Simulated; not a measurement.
# In2O3 (R-3c): Ti_In, q = 0, part 2 of 2

Wanted: the geometry of Ti_In at charge 0 in In2O3 (R-3c), and the states that it brings. We take a cell of 80 host atoms with 1 In taken out and 1 Ti put in.

Plane-wave PAW DFT, r2SCAN; relaxation and single points of a defect supercell.

So far: The structure; Relaxing the atoms, r2SCAN.

### Step 3. Single point

Level of this step: plane-wave PAW DFT, r2SCAN; single point of a neutral defect supercell on the structure relaxed with r2SCAN; PAW set soft_1.

The relaxed structure is kept and the sampling changed to a 2×2×2 shifted mesh. This run also reports how far each state near the gap is spread, and the spin density at the nuclei.

The sampling is now a 2×2×2 shifted mesh.

q0_M1.point/input.yaml reads:

```yaml
crystal:
  checkpoint: "../q0_M1.relax.run"
  host: checkpoint
basis:
  ecutwfc: 500
  xc_grid: 2
hamiltonian:
  xc: r2scan
  pseudopotentials: { kind: paw, paw: { folder: soft_1 } }
kpoints:
  mp_grid: { grid: [2, 2, 2], shift: [0.5, 0.5, 0.5] }
magnetization:
  spin_polarized: true
  initial_magnetization: 1
  spin_locking: { lock_magnetization: hard }
scf:
  occupations: { method: fermi_dirac, width: 0.01 }
  max_iter: 80
output:
  forces: true
  eigenvalues: true
  charged_corrections:
    epsilon: [5.22, 5.22, 4.98]
    static_epsilon: [12.14, 12.14, 15.15]
    defect_position: [0.428533, 0.428533, 0.428533]
  eigenstates: { localisation: true }
  populations: true
  efg: {}
checkpoint:
  read: "../q0_M1.relax.run"
  write: "../q0_M1.point.run"
  compress: false
  write_wavefunctions: false
  write_every: 100000
```

Run with:

```sh
> dft run input.yaml --threads 4 --pin off --max-ram 15073MiB --backend cpu --events-out ev --progress --plain --runs-dir out
```

Numbers of over 12 decimals in the logs are rounded to 6 here.

Output:

```text
[...]
crystal.checkpoint: the structure is that of <dir>, a `relax` run, at its step 7: its result, under r2scan at a charge of 0 e; 80 atoms read, 0 with a starting moment; crystal.structure_sha256 for this input is
In: output.efg is read without spin–orbit coupling, which moves field gradients at and beside such atoms by some per cent and up to a factor of two; PAW files take it under magnetization.noncollinear and magnetization.spin_orbit
[...]
Crystal: 80 atoms, lattice volume = 1020.616 Å³
Basis set: ecut = 500 eV, 25859 PW (Γ), exchange–correlation on 180×180×180 points (8 copies of the dense FFT grid, shifted against one another)
Bands: 432, of which v1, the nominal top of the filled ones, is band 352 counted from 1 (351 counted from 0)
Symmetry: 1 space group operations
[...]
k-points: 4 of 8 (time reversal used)
[...]
Stability of the state it starts from, as read at its close in the collinear treatment: not read, because the mixer in use, unlike msr1, does not test its closes by its own steps (another_mixer); its run was given moments
Starting moments: Σ|m| = 1 μB on 80 of 80 sites; this step starts from the density that it was given
[...]
SCF iter   9: F=-203789.301710 eV  HF=-203789.301710 eV  |F-HF|=7.36e-9  |Δ(HF+E_count)|=   2.85e-8  Δρ=8.37e-7 (↑8.37e-7 ↓8.30e-7)  dr2=1.90e-8  dr2_τ=2.14e-10  dr2_m=2.51e-10  M=1.000 μB ∫|m|=1.058 μB  ethr=7.84e-12  ⟨swp⟩=3.0  Hψ=6734  notcnv=0
SCF 1 converged in 9 iterations: F = -203789.301710 eV  dr2 = 1.90e-8
[...]
this state was not tested for a lower state beside it, because the mixer in use, unlike msr1, does not test its closes by its own steps (another_mixer; see scf.mixing.algorithm and scf.lower_state_search)
SCF converged after 9 iterations
Magnetization: 1.0000 μB (352.0000 up, 351.0000 down)
Absolute magnetization: 1.0324 μB (∫|ρ↑−ρ↓|, with the PAW one-centre terms)
[...]
Per-site moments (μB) at R_I (Å): [(0.00317899, 0.877267), (0.017228, 0.781675), (0.0039302, 0.880483), [... 77 left out ...]
Free energy (F): -203789.301710 eV
[...]
Internal energy: -203789.301710 eV  (E = F + TS)
E sigma→0 (E₀):  -203789.301710 eV
Fermi energy:    11.175733 (↑ 11.873959, ↓ 9.568300) eV
[...]
--- Forces (eV/Å), atoms counted from 1 ---
  atom   1  In    -0.00031489    -0.00003771     0.00343110
  atom   2  Ti    -0.00022673    -0.00159920    -0.00017221
  [... 13 atoms left out ...]
  atom  16  O     -0.00461791     0.01057906    -0.01867430
  [... 2 atoms left out ...]
  atom  19  O     -0.01906834    -0.01154782     0.01237758
  [... 7 atoms left out ...]
  atom  27  O      0.01143038    -0.00069066    -0.01860976
  atom  28  O     -0.00018605     0.02370796     0.01193736
  [... 5 atoms left out ...]
  atom  34  In     0.00298038     0.00173585     0.02176077
  [... 10 atoms left out ...]
  atom  45  O     -0.00693154    -0.01087010    -0.01704005
  [... 4 atoms left out ...]
  atom  50  O      0.01944516    -0.01179344     0.01102800
  [... 3 atoms left out ...]
  atom  54  In     0.00043229     0.00125901     0.02177585
  [... 26 atoms left out ...]
  max |Σ_I F_I| component: 1.75e-3 eV/Å
--- PAW observables at the nuclei: V_zz in 10²¹ V/m², potentials from the cell's mean, atoms counted from 1 ---
  atom   1  In V_zz =    +3.802905   η = 0.0006   by run symmetry: allowed
            electrostatic potential = -7942.240180 V   contact ρ = 1198057.904527 e/Å³   contact ρ_s (e/Å³): all electrons +2.194122, valence +2.133633
  atom   2  Ti V_zz =    +3.084777   η = 0.0016   by run symmetry: allowed
[...]
atom  16  O  V_zz =    -4.374521   η = 0.2829   by run symmetry: allowed
[...]
atom  19  O  V_zz =    +2.994034   η = 0.8598   by run symmetry: allowed
[...]
atom  27  O  V_zz =    -4.373794   η = 0.2827   by run symmetry: allowed
[...]
atom  28  O  V_zz =    +2.994422   η = 0.8587   by run symmetry: allowed
[...]
atom  34  In V_zz =    +6.737926   η = 0.1585   by run symmetry: allowed
[...]
atom  45  O  V_zz =    -4.374994   η = 0.2832   by run symmetry: allowed
[...]
atom  50  O  V_zz =    +2.993791   η = 0.8587   by run symmetry: allowed
[...]
atom  54  In V_zz =    +6.738271   η = 0.1584   by run symmetry: allowed
[...]
--- Band table (eV; the first three rows and the last of 8) ---
[...]
[... further k-points left out ...]
--- Löwdin populations: 80 sites ---
  site symbol       q [e]    m [muB]
     0     In     11.7693     0.0150
     1     Ti     10.4379     0.0298
  [... 13 atoms left out ...]
    15      O      6.7910     0.0101
  [... 2 atoms left out ...]
    18      O      6.7297     0.0059
  [... 7 atoms left out ...]
    26      O      6.7910     0.0101
    27      O      6.7297     0.0059
  [... 5 atoms left out ...]
    33     In     11.7657     0.0163
  [... 10 atoms left out ...]
    44      O      6.7910     0.0101
  [... 4 atoms left out ...]
    49      O      6.7297     0.0059
  [... 3 atoms left out ...]
    53     In     11.7657     0.0163
  [... 26 atoms left out ...]
  spilling = 0.003655 (of n_electrons = 703.000000)
```

Run time: 8 min. Hardware: 4 threads of Arm Neoverse V2, shared host; peak memory 11 GiB; 31 min of CPU time.

In the SCF lines HF is the Harris–Foulkes energy and dr2 the Hartree energy of the density residual, in eV; the loop may stop once dr2 is under the threshold and the program's other checks hold. Hψ counts applications of the Hamiltonian.

Under r2SCAN at a 2×2×2 shifted mesh the largest force component on this structure is 0.03 eV/Å.

States next to the filling edge at the first k-point, on the run's own zero (eigenstates.tsv). The participation number counts the atoms that a state is spread over, of 80; bands count from 0.

| spin | band | energy (eV) | occupation | participation | largest share on | share |
| --- | --- | --- | --- | --- | --- | --- |
| down | 345 | 8.342 | 1.00 | 49.2 | O27 | 0.03 |
| down | 346 | 8.352 | 1.00 | 42.1 | O29 | 0.05 |
| down | 347 | 8.375 | 1.00 | 43.4 | O27 | 0.04 |
| down | 348 | 8.387 | 1.00 | 41.3 | O69 | 0.04 |
| down | 349 | 8.388 | 1.00 | 48.1 | O46 | 0.03 |
| down | 350 | 8.404 | 1.00 | 34.8 | O38 | 0.05 |
| down | 351 | 10.715 | 0.00 | 79.4 | In71 | 0.01 |
| down | 352 | 12.191 | 0.00 | 3.8 | Ti2 | 0.51 |
| down | 353 | 12.315 | 0.00 | 1.9 | Ti2 | 0.72 |
| down | 354 | 12.325 | 0.00 | 1.9 | Ti2 | 0.72 |
| down | 355 | 12.653 | 0.00 | 16.3 | Ti2 | 0.23 |
| up | 346 | 8.335 | 1.00 | 41.2 | O29 | 0.05 |
| up | 347 | 8.358 | 1.00 | 43.3 | O27 | 0.04 |
| up | 348 | 8.370 | 1.00 | 41.3 | O69 | 0.04 |
| up | 349 | 8.371 | 1.00 | 48.2 | O25 | 0.03 |
| up | 350 | 8.386 | 1.00 | 34.8 | O38 | 0.05 |
| up | 351 | 10.678 | 1.00 | 79.4 | In71 | 0.01 |
| up | 352 | 12.164 | 0.00 | 4.0 | Ti2 | 0.50 |
| up | 353 | 12.272 | 0.00 | 1.9 | Ti2 | 0.72 |
| up | 354 | 12.282 | 0.00 | 1.9 | Ti2 | 0.72 |
| up | 355 | 12.622 | 0.00 | 15.5 | Ti2 | 0.24 |
| up | 356 | 13.543 | 0.00 | 33.7 | Ti2 | 0.13 |

Valence electrons by atom (Löwdin), nearest atoms first, with the excess over far atoms of the same element, which can also hold differences between inequivalent host sites (the log counts sites from 0):

| atom | distance from the centre (Å) | electrons | excess |
| --- | --- | --- | --- |
| Ti2 | 0.02 | 10.438 | - |
| O19 | 1.88 | 6.730 | -0.056 |
| O50 | 1.89 | 6.730 | -0.056 |
| O28 | 1.89 | 6.730 | -0.056 |
| O16 | 2.17 | 6.791 | 0.006 |
| O27 | 2.17 | 6.791 | 0.006 |
| O45 | 2.17 | 6.791 | 0.006 |
| In1 | 3.12 | 11.769 | 0.013 |

The atoms' spheres hold 0.52 of the 1 μB, none over 0.02 μB.

Isotropic hyperfine couplings from the contact spin densities (Fermi contact term with core polarisation, no dipolar part), the largest:

```csv
atom,isotope,distance from the centre (Å),contact spin density (e/Å³),A (MHz)
In71,115In,6.59,3.45,503.0
In32,115In,5.50,2.81,410.8
In52,115In,5.50,2.81,410.8
In62,115In,5.50,2.81,410.7
In4,115In,6.39,2.79,406.7
In53,115In,4.04,2.75,401.0
In63,115In,4.04,2.75,400.9
In33,115In,4.03,2.75,400.9
In11,115In,3.59,2.71,395.6
In21,115In,3.60,2.71,395.6
```

### Step 4. Summary of results

| Item | Value |
| --- | --- |
| charge | 0 |
| total moment | 1.00 μB, locked in the input |
| energy gained in the first finished relaxation of this state as set up | 2.79 eV, from the randomly displaced start |
| largest displacement from the ideal sites | 0.25 Å |
| neighbours of Ti2 | O 1.89, O 1.90, O 1.90, O 2.16, O 2.16, O 2.16 Å |
| move of Ti2 off its site | 0.02 Å |
| states at the filling edge | highest filled above lowest empty |

What this shows: At charge 0 the cell relaxes by 2.79 eV from its start (a figure that depends in part on that start) in its first finished relaxation; after the last one (r2SCAN) atoms stand up to 0.25 Å from the ideal sites. The energy fell by 2.787 eV from the randomly displaced start; against the sites as typed, O50 ends farthest off, by 0.25 Å, once the mean shift is taken out. Under r2SCAN at a 2×2×2 shifted mesh, the highest filled level lies above the lowest empty one, over k-points or spin channels, under a smearing of 0.01 eV. Under r2SCAN the spin or a carrier reads as spread out; as far as it is, those hyperfine couplings shrink as the cell grows and aren't those of a centre alone. What this leaves open: r2SCAN makes the gap too small and tends to spread out bound carriers; spin–orbit coupling, which can matter with heavy atoms, is left out.

[Logs are printed without paths, hosts, clocks, repeated set-up lines and the standing remarks that a program may print on its own settings, such as how far it seeks lower states.]

[Hosts, paths, dates, database ids (printed as entryN), source tags and the programs' standing remarks are cut or masked in the printed files.]

[A defect's name tells the site on which it was built; relaxed atoms can leave that site.]

[For some hosts the program warned that the k-mesh of the response run may be too coarse for force constants and the static dielectric constant; such warnings are not shown here.]
